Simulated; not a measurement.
# Pulling apart: apex to apex contact, between Pd (111) faces with pyramids, part 3 of 7

When does the contact break, and what does it conduct before?

The experiment to be reproduced. The histogram of clean palladium break junctions peaks at about 1.8 G0 for a one-atom contact (Csonka et al., Phys. Rev. Lett. (2004), arXiv:cond-mat/0404538).

DFT PBE, plane waves, PAW; relaxation of a junction, electrodes held but for their tips (the session's first sound run).

So far, conductance of the junction (G₀): step 3 (the open system, displacement 0 Å) 2.15.

### 5. The open system, displacement 0.3 Å

This step: DFT PBE, plane waves, PAW; transmission of a junction between electrodes.

The transmission is computed for this geometry in the same way.

Contents of input.yaml:

```yaml
crystal:
  lattice:
    - [8.3580021536, 0.0, 0.0]
    - [4.1790010768, 7.2382421899, 0.0]
    - [0.0, 0.0, 22.9617747831]
  atoms:
    - { symbol: Pd, position: [0.722222222, 0.722222222, 1.0e-10] }
    - { symbol: Pd, position: [0.722222222, 0.055555556, 1.0e-10] }
    - { symbol: Pd, position: [0.722222222, 0.388888889, 1.0e-10] }
    - { symbol: Pd, position: [0.055555556, 0.722222222, 1.0e-10] }
    - { symbol: Pd, position: [0.0555555557, 0.0555555557, 1.0e-10] }
    - { symbol: Pd, position: [0.0555555557, 0.3888888887, 1.0e-10] }
    - { symbol: Pd, position: [0.388888889, 0.722222222, 1.0e-10] }
    - { symbol: Pd, position: [0.3888888887, 0.0555555557, 1.0e-10] }
    - { symbol: Pd, position: [0.388888889, 0.388888889, 1.0e-10] }
    - { symbol: Pd, position: [0.8333333333, 0.8333333333, 0.0990672576] }
    - { symbol: Pd, position: [0.833333333, 0.166666667, 0.0990672576] }
    - { symbol: Pd, position: [0.833333333, 0.5, 0.0990672576] }
    - { symbol: Pd, position: [0.166666667, 0.833333333, 0.0990672576] }
    - { symbol: Pd, position: [0.1666666667, 0.1666666667, 0.0990672576] }
    - { symbol: Pd, position: [0.166666667, 0.5, 0.0990672576] }
    - { symbol: Pd, position: [0.5, 0.833333333, 0.0990672576] }
    - { symbol: Pd, position: [0.5, 0.166666667, 0.0990672576] }
    - { symbol: Pd, position: [0.5, 0.5, 0.0990672576] }
    - { symbol: Pd, position: [0.9444444443, 0.9444444443, 0.1981345151] }
    - { symbol: Pd, position: [0.944444444, 0.277777778, 0.1981345151] }
    - { symbol: Pd, position: [0.9444444443, 0.6111111113, 0.1981345151] }
    - { symbol: Pd, position: [0.277777778, 0.944444444, 0.1981345151] }
    - { symbol: Pd, position: [0.277777778, 0.277777778, 0.1981345151] }
    - { symbol: Pd, position: [0.277777778, 0.611111111, 0.1981345151] }
    - { symbol: Pd, position: [0.6111111113, 0.9444444443, 0.1981345151] }
    - { symbol: Pd, position: [0.611111111, 0.277777778, 0.1981345151] }
    - { symbol: Pd, position: [0.611111111, 0.611111111, 0.1981345151] }
    - { symbol: Pd, position: [0.3913551642, 0.3913551642, 0.2941838359] }
    - { symbol: Pd, position: [0.7172896717, 0.3913551642, 0.2941838359] }
    - { symbol: Pd, position: [0.3913551642, 0.7172896717, 0.2941838359] }
    - { symbol: Pd, position: [0.5, 0.5, 0.3896876115] }
    - { symbol: Pd, position: [0.5, 0.5, 0.5112451308] }
    - { symbol: Pd, position: [0.6086448358, 0.6086448358, 0.6067489064] }
    - { symbol: Pd, position: [0.2827103283, 0.6086448358, 0.6067489064] }
    - { symbol: Pd, position: [0.6086448358, 0.2827103283, 0.6067489064] }
    - { symbol: Pd, position: [0.388888889, 0.388888889, 0.7027982271] }
    - { symbol: Pd, position: [0.388888889, 0.722222222, 0.7027982271] }
    - { symbol: Pd, position: [0.3888888887, 0.0555555557, 0.7027982271] }
    - { symbol: Pd, position: [0.722222222, 0.388888889, 0.7027982271] }
    - { symbol: Pd, position: [0.722222222, 0.722222222, 0.7027982271] }
    - { symbol: Pd, position: [0.722222222, 0.055555556, 0.7027982271] }
    - { symbol: Pd, position: [0.0555555557, 0.3888888887, 0.7027982271] }
    - { symbol: Pd, position: [0.055555556, 0.722222222, 0.7027982271] }
    - { symbol: Pd, position: [0.0555555557, 0.0555555557, 0.7027982271] }
    - { symbol: Pd, position: [0.5, 0.5, 0.8018654846] }
    - { symbol: Pd, position: [0.5, 0.833333333, 0.8018654846] }
    - { symbol: Pd, position: [0.5, 0.166666667, 0.8018654846] }
    - { symbol: Pd, position: [0.833333333, 0.5, 0.8018654846] }
    - { symbol: Pd, position: [0.8333333333, 0.8333333333, 0.8018654846] }
    - { symbol: Pd, position: [0.833333333, 0.166666667, 0.8018654846] }
    - { symbol: Pd, position: [0.166666667, 0.5, 0.8018654846] }
    - { symbol: Pd, position: [0.166666667, 0.833333333, 0.8018654846] }
    - { symbol: Pd, position: [0.1666666667, 0.1666666667, 0.8018654846] }
    - { symbol: Pd, position: [0.611111111, 0.611111111, 0.9009327421] }
    - { symbol: Pd, position: [0.6111111113, 0.9444444443, 0.9009327421] }
    - { symbol: Pd, position: [0.611111111, 0.277777778, 0.9009327421] }
    - { symbol: Pd, position: [0.9444444443, 0.6111111113, 0.9009327421] }
    - { symbol: Pd, position: [0.9444444443, 0.9444444443, 0.9009327421] }
    - { symbol: Pd, position: [0.944444444, 0.277777778, 0.9009327421] }
    - { symbol: Pd, position: [0.277777778, 0.611111111, 0.9009327421] }
    - { symbol: Pd, position: [0.277777778, 0.944444444, 0.9009327421] }
    - { symbol: Pd, position: [0.277777778, 0.277777778, 0.9009327421] }
kpoints:
  mp_grid: { grid: [4, 4, 1] }
scf:
  occupations: { method: fermi_dirac, width: 0.1 }
hamiltonian:
  xc: pbe
output:
  transmission:
    leads: [[53, 0]]
    e_range: [-0.42, 0.42]
    de: 0.035
    kmesh: [4, 4]
  write_potential: true
  write_density: true
  volumetric_format: npy
```

Launch:

```bash
dft run input.yaml --threads 16 --pin off --max-ram 61440MiB --backend cuda --events-out ev --progress --plain --runs-dir out --max-vram 78GiB
```

Numbers of over 12 decimals in the logs are rounded to 6 here.

What it wrote:

```text
[...]
Crystal: 62 atoms, lattice volume = 1389.124 Å³
Basis set: ecut = 420 eV, 27017 PW (Γ)
Bands: 670, of which v1, the nominal top of the filled ones, is band 558 counted from 1 (557 counted from 0)
Symmetry: 12 space group operations
[...]
k-points: 4 of 16
[...]
SCF iter   1: F=—  HF=-432303.360648 eV  |F-HF|=—  |Δ(HF+E_count)|=         —  Δρ=1.91e-2  dr2=8.49e1  ethr=1.77e-3  ⟨swp⟩=6.0  Hψ=9016  notcnv=0  defer=235
[...]
SCF iter   6: F=—  HF=-432302.744296 eV  |F-HF|=—  |Δ(HF+E_count)|=   5.42e-3  Δρ=1.71e-4  dr2=1.06e-3  ethr=9.77e-7  ⟨swp⟩=1.2  Hψ=2722  notcnv=0  defer=270
[...]
SCF iter  11: F=—  HF=-432302.730773 eV  |F-HF|=—  |Δ(HF+E_count)|=   2.33e-9  Δρ=2.74e-6  dr2=2.63e-7  ethr=7.59e-11  ⟨swp⟩=2.0  Hψ=3678  notcnv=0  defer=253
[...]
SCF iter  13: F=-432302.730772 eV  HF=-432302.730772 eV  |F-HF|=2.58e-8  |Δ(HF+E_count)|=   3.65e-8  Δρ=8.93e-7  dr2=2.89e-8  ethr=8.96e-12  ⟨swp⟩=2.2  Hψ=4983  notcnv=0
SCF 1 converged in 13 iterations: F = -432302.730772 eV  dr2 = 2.89e-8
[...]
transmission: 23 of 148 steps passed
transmission: 31 of 148 steps passed
[...]
transmission: 148 of 148 steps passed
[...]
SCF converged after 13 iterations
[...]
--- Transmission ---
  basis      : 517 plane waves across, 37 finite elements along
  points     : 4, standing for a mesh of 4 x 4
  on the GPU : 4 of these points
[...]
filled         : 45.8 meV over the level at which it is neutral
    channels       : 1.056250e1 a spin
[...]
junction   : crystal 0 to crystal 0, -0.44 to 20.25 Å
    transmission   : 2.116413e0 a spin
[...]
resistance     : 3.1367e-3 Ω µm² beyond half of each lead's own
```

It took 99 s on 1 × NVIDIA GB200 with 16 threads of Arm Neoverse V2, shared host; peak memory 6.6 GiB.

Numbers from this step:

- energy at zero smearing: -432300.5780 eV
- transmission at the energy nearest the Fermi level, one spin: 2.116
- conductance of the junction: 2.038 G₀
- conductance of the bulk lead, a 3×3 cell, mean over the mesh: 11.38 G₀

Table of transmission, one spin by energy, zero at the Fermi level:

energy (eV), transmission, one spin and a bar from the least value:
```
   -0.420       1.61 #############
   -0.385       1.72 ###############
   -0.350       1.93 ###################
   -0.315       2.35 ##########################
   -0.280       2.42 ###########################
   -0.245       2.35 ##########################
   -0.210       2.38 ###########################
   -0.175       2.52 #############################
   -0.140       2.39 ###########################
   -0.105       2.56 ##############################
   -0.070       2.34 ##########################
   -0.035       2.03 ####################
    0.000       2.12 ######################
    0.035       1.97 ###################
    0.070       1.61 #############
    0.105       1.46 ##########
    0.140       1.15 ####
    0.175       1.02 ##
    0.210       0.98 #
    0.245       0.96 #
    0.280       0.94 #
    0.315       0.93 
    0.350       0.92 
    0.385       0.91 
    0.420       0.90
```

The conductance is 2.04 G₀. The conductance is 0.95 times that of the last run that gave one. The lead's Hamiltonian steps by 58.1 meV, which the program calls too much for a lead. The largest term of the program's error estimate is 58 %, from the steps of its leads' Hamiltonians or their offsets.

### 6. Relaxation of the scattering region, displacement 0.6 Å

This step: DFT PBE, plane waves, PAW; relaxation of a junction, electrodes held but for their tips.

The electrodes are moved to a displacement of 0.6 Å, starting from the last relaxed geometry, with the added length put in thirds behind each tip atom and into one gap between the tips; the free atoms then relax.

The cell differs from the one that the last finished run ended in (c 22.962 → 23.262 Å).

Contents of input.yaml:

```yaml
crystal:
  lattice:
    - [8.3580021536, 0.0, 0.0]
    - [4.1790010768, 7.2382421899, 0.0]
    - [0.0, 0.0, 23.2617747831]
  atoms:
    - { symbol: Pd, position: [0.722222222, 0.722222222, 0.0] }
    - { symbol: Pd, position: [0.722222222, 0.055555556, 0.0] }
    - { symbol: Pd, position: [0.722222222, 0.388888889, 0.0] }
    - { symbol: Pd, position: [0.055555556, 0.722222222, 0.0] }
    - { symbol: Pd, position: [0.055555556, 0.055555556, 0.0] }
    - { symbol: Pd, position: [0.055555556, 0.388888889, 0.0] }
    - { symbol: Pd, position: [0.388888889, 0.722222222, 0.0] }
    - { symbol: Pd, position: [0.388888889, 0.055555556, 0.0] }
    - { symbol: Pd, position: [0.388888889, 0.388888889, 0.0] }
    - { symbol: Pd, position: [0.833333333, 0.833333333, 0.097789618] }
    - { symbol: Pd, position: [0.833333333, 0.166666667, 0.097789618] }
    - { symbol: Pd, position: [0.833333333, 0.5, 0.097789618] }
    - { symbol: Pd, position: [0.166666667, 0.833333333, 0.097789618] }
    - { symbol: Pd, position: [0.166666667, 0.166666667, 0.097789618] }
    - { symbol: Pd, position: [0.166666667, 0.5, 0.097789618] }
    - { symbol: Pd, position: [0.5, 0.833333333, 0.097789618] }
    - { symbol: Pd, position: [0.5, 0.166666667, 0.097789618] }
    - { symbol: Pd, position: [0.5, 0.5, 0.097789618] }
    - { symbol: Pd, position: [0.944444444, 0.944444444, 0.195579235] }
    - { symbol: Pd, position: [0.944444444, 0.277777778, 0.195579235] }
    - { symbol: Pd, position: [0.944444444, 0.611111111, 0.195579235] }
    - { symbol: Pd, position: [0.277777778, 0.944444444, 0.195579235] }
    - { symbol: Pd, position: [0.277777778, 0.277777778, 0.195579235] }
    - { symbol: Pd, position: [0.277777778, 0.611111111, 0.195579235] }
    - { symbol: Pd, position: [0.611111111, 0.944444444, 0.195579235] }
    - { symbol: Pd, position: [0.611111111, 0.277777778, 0.195579235] }
    - { symbol: Pd, position: [0.611111111, 0.611111111, 0.195579235] }
    - { symbol: Pd, position: [0.391355164, 0.391355164, 0.290389837] }
    - { symbol: Pd, position: [0.717289672, 0.391355164, 0.290389837] }
    - { symbol: Pd, position: [0.391355164, 0.717289672, 0.290389837] }
    - { symbol: Pd, position: [0.5, 0.5, 0.388960828] }
    - { symbol: Pd, position: [0.5, 0.5, 0.513249555] }
    - { symbol: Pd, position: [0.608644836, 0.608644836, 0.611820546] }
    - { symbol: Pd, position: [0.282710328, 0.608644836, 0.611820546] }
    - { symbol: Pd, position: [0.608644836, 0.282710328, 0.611820546] }
    - { symbol: Pd, position: [0.388888889, 0.388888889, 0.706631148] }
    - { symbol: Pd, position: [0.388888889, 0.722222222, 0.706631148] }
    - { symbol: Pd, position: [0.388888889, 0.055555556, 0.706631148] }
    - { symbol: Pd, position: [0.722222222, 0.388888889, 0.706631148] }
    - { symbol: Pd, position: [0.722222222, 0.722222222, 0.706631148] }
    - { symbol: Pd, position: [0.722222222, 0.055555556, 0.706631148] }
    - { symbol: Pd, position: [0.055555556, 0.388888889, 0.706631148] }
    - { symbol: Pd, position: [0.055555556, 0.722222222, 0.706631148] }
    - { symbol: Pd, position: [0.055555556, 0.055555556, 0.706631148] }
    - { symbol: Pd, position: [0.5, 0.5, 0.804420765] }
    - { symbol: Pd, position: [0.5, 0.833333333, 0.804420765] }
    - { symbol: Pd, position: [0.5, 0.166666667, 0.804420765] }
    - { symbol: Pd, position: [0.833333333, 0.5, 0.804420765] }
    - { symbol: Pd, position: [0.833333333, 0.833333333, 0.804420765] }
    - { symbol: Pd, position: [0.833333333, 0.166666667, 0.804420765] }
    - { symbol: Pd, position: [0.166666667, 0.5, 0.804420765] }
    - { symbol: Pd, position: [0.166666667, 0.833333333, 0.804420765] }
    - { symbol: Pd, position: [0.166666667, 0.166666667, 0.804420765] }
    - { symbol: Pd, position: [0.611111111, 0.611111111, 0.902210382] }
    - { symbol: Pd, position: [0.611111111, 0.944444444, 0.902210382] }
    - { symbol: Pd, position: [0.611111111, 0.277777778, 0.902210382] }
    - { symbol: Pd, position: [0.944444444, 0.611111111, 0.902210382] }
    - { symbol: Pd, position: [0.944444444, 0.944444444, 0.902210382] }
    - { symbol: Pd, position: [0.944444444, 0.277777778, 0.902210382] }
    - { symbol: Pd, position: [0.277777778, 0.611111111, 0.902210382] }
    - { symbol: Pd, position: [0.277777778, 0.944444444, 0.902210382] }
    - { symbol: Pd, position: [0.277777778, 0.277777778, 0.902210382] }
kpoints:
  mp_grid: { grid: [2, 2, 1] }
scf:
  occupations: { method: fermi_dirac, width: 0.1 }
hamiltonian:
  xc: pbe
relax:
  constraints:
    - { sites: [0, 1, 2, 3, 4, 5, 6, 7, 8, 9, 10, 11, 12, 13, 14, 15, 16, 17, 18, 19, 20, 21, 22, 23, 24, 25, 26, 35, 36, 37, 38, 39, 40, 41, 42, 43, 44, 45, 46, 47, 48, 49, 50, 51, 52, 53, 54, 55, 56, 57, 58, 59, 60, 61] }
  f_tol: 0.05
  max_steps: 45
```

What it wrote:

```text
[...]
Crystal: 62 atoms, lattice volume = 1407.273 Å³
Basis set: ecut = 420 eV, 27353 PW (Γ), exchange–correlation on 120×120×320 points (8 copies of the dense FFT grid, shifted against one another)
Bands: 670, of which v1, the nominal top of the filled ones, is band 558 counted from 1 (557 counted from 0)
Symmetry: 12 space group operations
[...]
k-points: 2 of 4
[...]
- { symbol: Pd, position: [0.055556, 0.388889, 3.5483870367093045e-10] }
    - { symbol: Pd, position: [0.388889, 0.722222, 3.5483870367093045e-10] }
    - { symbol: Pd, position: [0.388889, 0.055556, 3.5483870367093045e-10] }
    - { symbol: Pd, position: [0.388888889, 0.388889, 3.5483870367093045e-10] }
    - { symbol: Pd, position: [0.833333, 0.833333, 0.097790] }
[...]
- { symbol: Pd, position: [0.944444, 0.277778, 0.902210] }
    - { symbol: Pd, position: [0.277777778, 0.611111, 0.902210] }
    - { symbol: Pd, position: [0.277778, 0.944444, 0.902210] }
    - { symbol: Pd, position: [0.277778, 0.277778, 0.902210] }
[key lines of the parts left out:]
SCF converged after 5 iterations
```

Elapsed: 5.3 s, on 1 × NVIDIA GB200 with 16 threads; peak memory 1.6 GiB.

Step by step:

```csv
step,energy less that of the first step (eV),largest force component (eV/Å)
1,0.0000,0.4527
2,-0.0473,0.2702
3,-0.0718,0.2554
4,-0.0836,0.0185
5,-0.0836,0.0180
```

The run keeps the 12 symmetry operations that it works with, so distortions that break them were not tested.

The atoms that moved most (Å):

```csv
atom,dx,dy,dz,length
Pd31,0.000,0.000,-0.201,0.201
Pd32,0.000,0.000,0.201,0.201
Pd28,-0.021,-0.012,-0.028,0.036
Pd30,0.000,0.024,-0.028,0.036
Pd29,0.021,-0.012,-0.028,0.036
Pd33,0.021,0.012,0.028,0.036
Pd34,-0.021,0.012,0.028,0.036
Pd35,0.000,-0.024,0.028,0.036
```

The largest force component on a free atom ends at 0.018 eV/Å, under the limit of 0.05. The apex atoms end 3.29 Å apart.

(Continued in part 4 of 7.)

[Logs are printed without paths, hosts, clocks, repeated set-up lines and the standing remarks that a program may print on its own settings, such as how far it seeks lower states.]

[Hosts, paths, dates, database ids (printed as entryN), source tags and the programs' standing remarks are cut or masked in the printed files.]
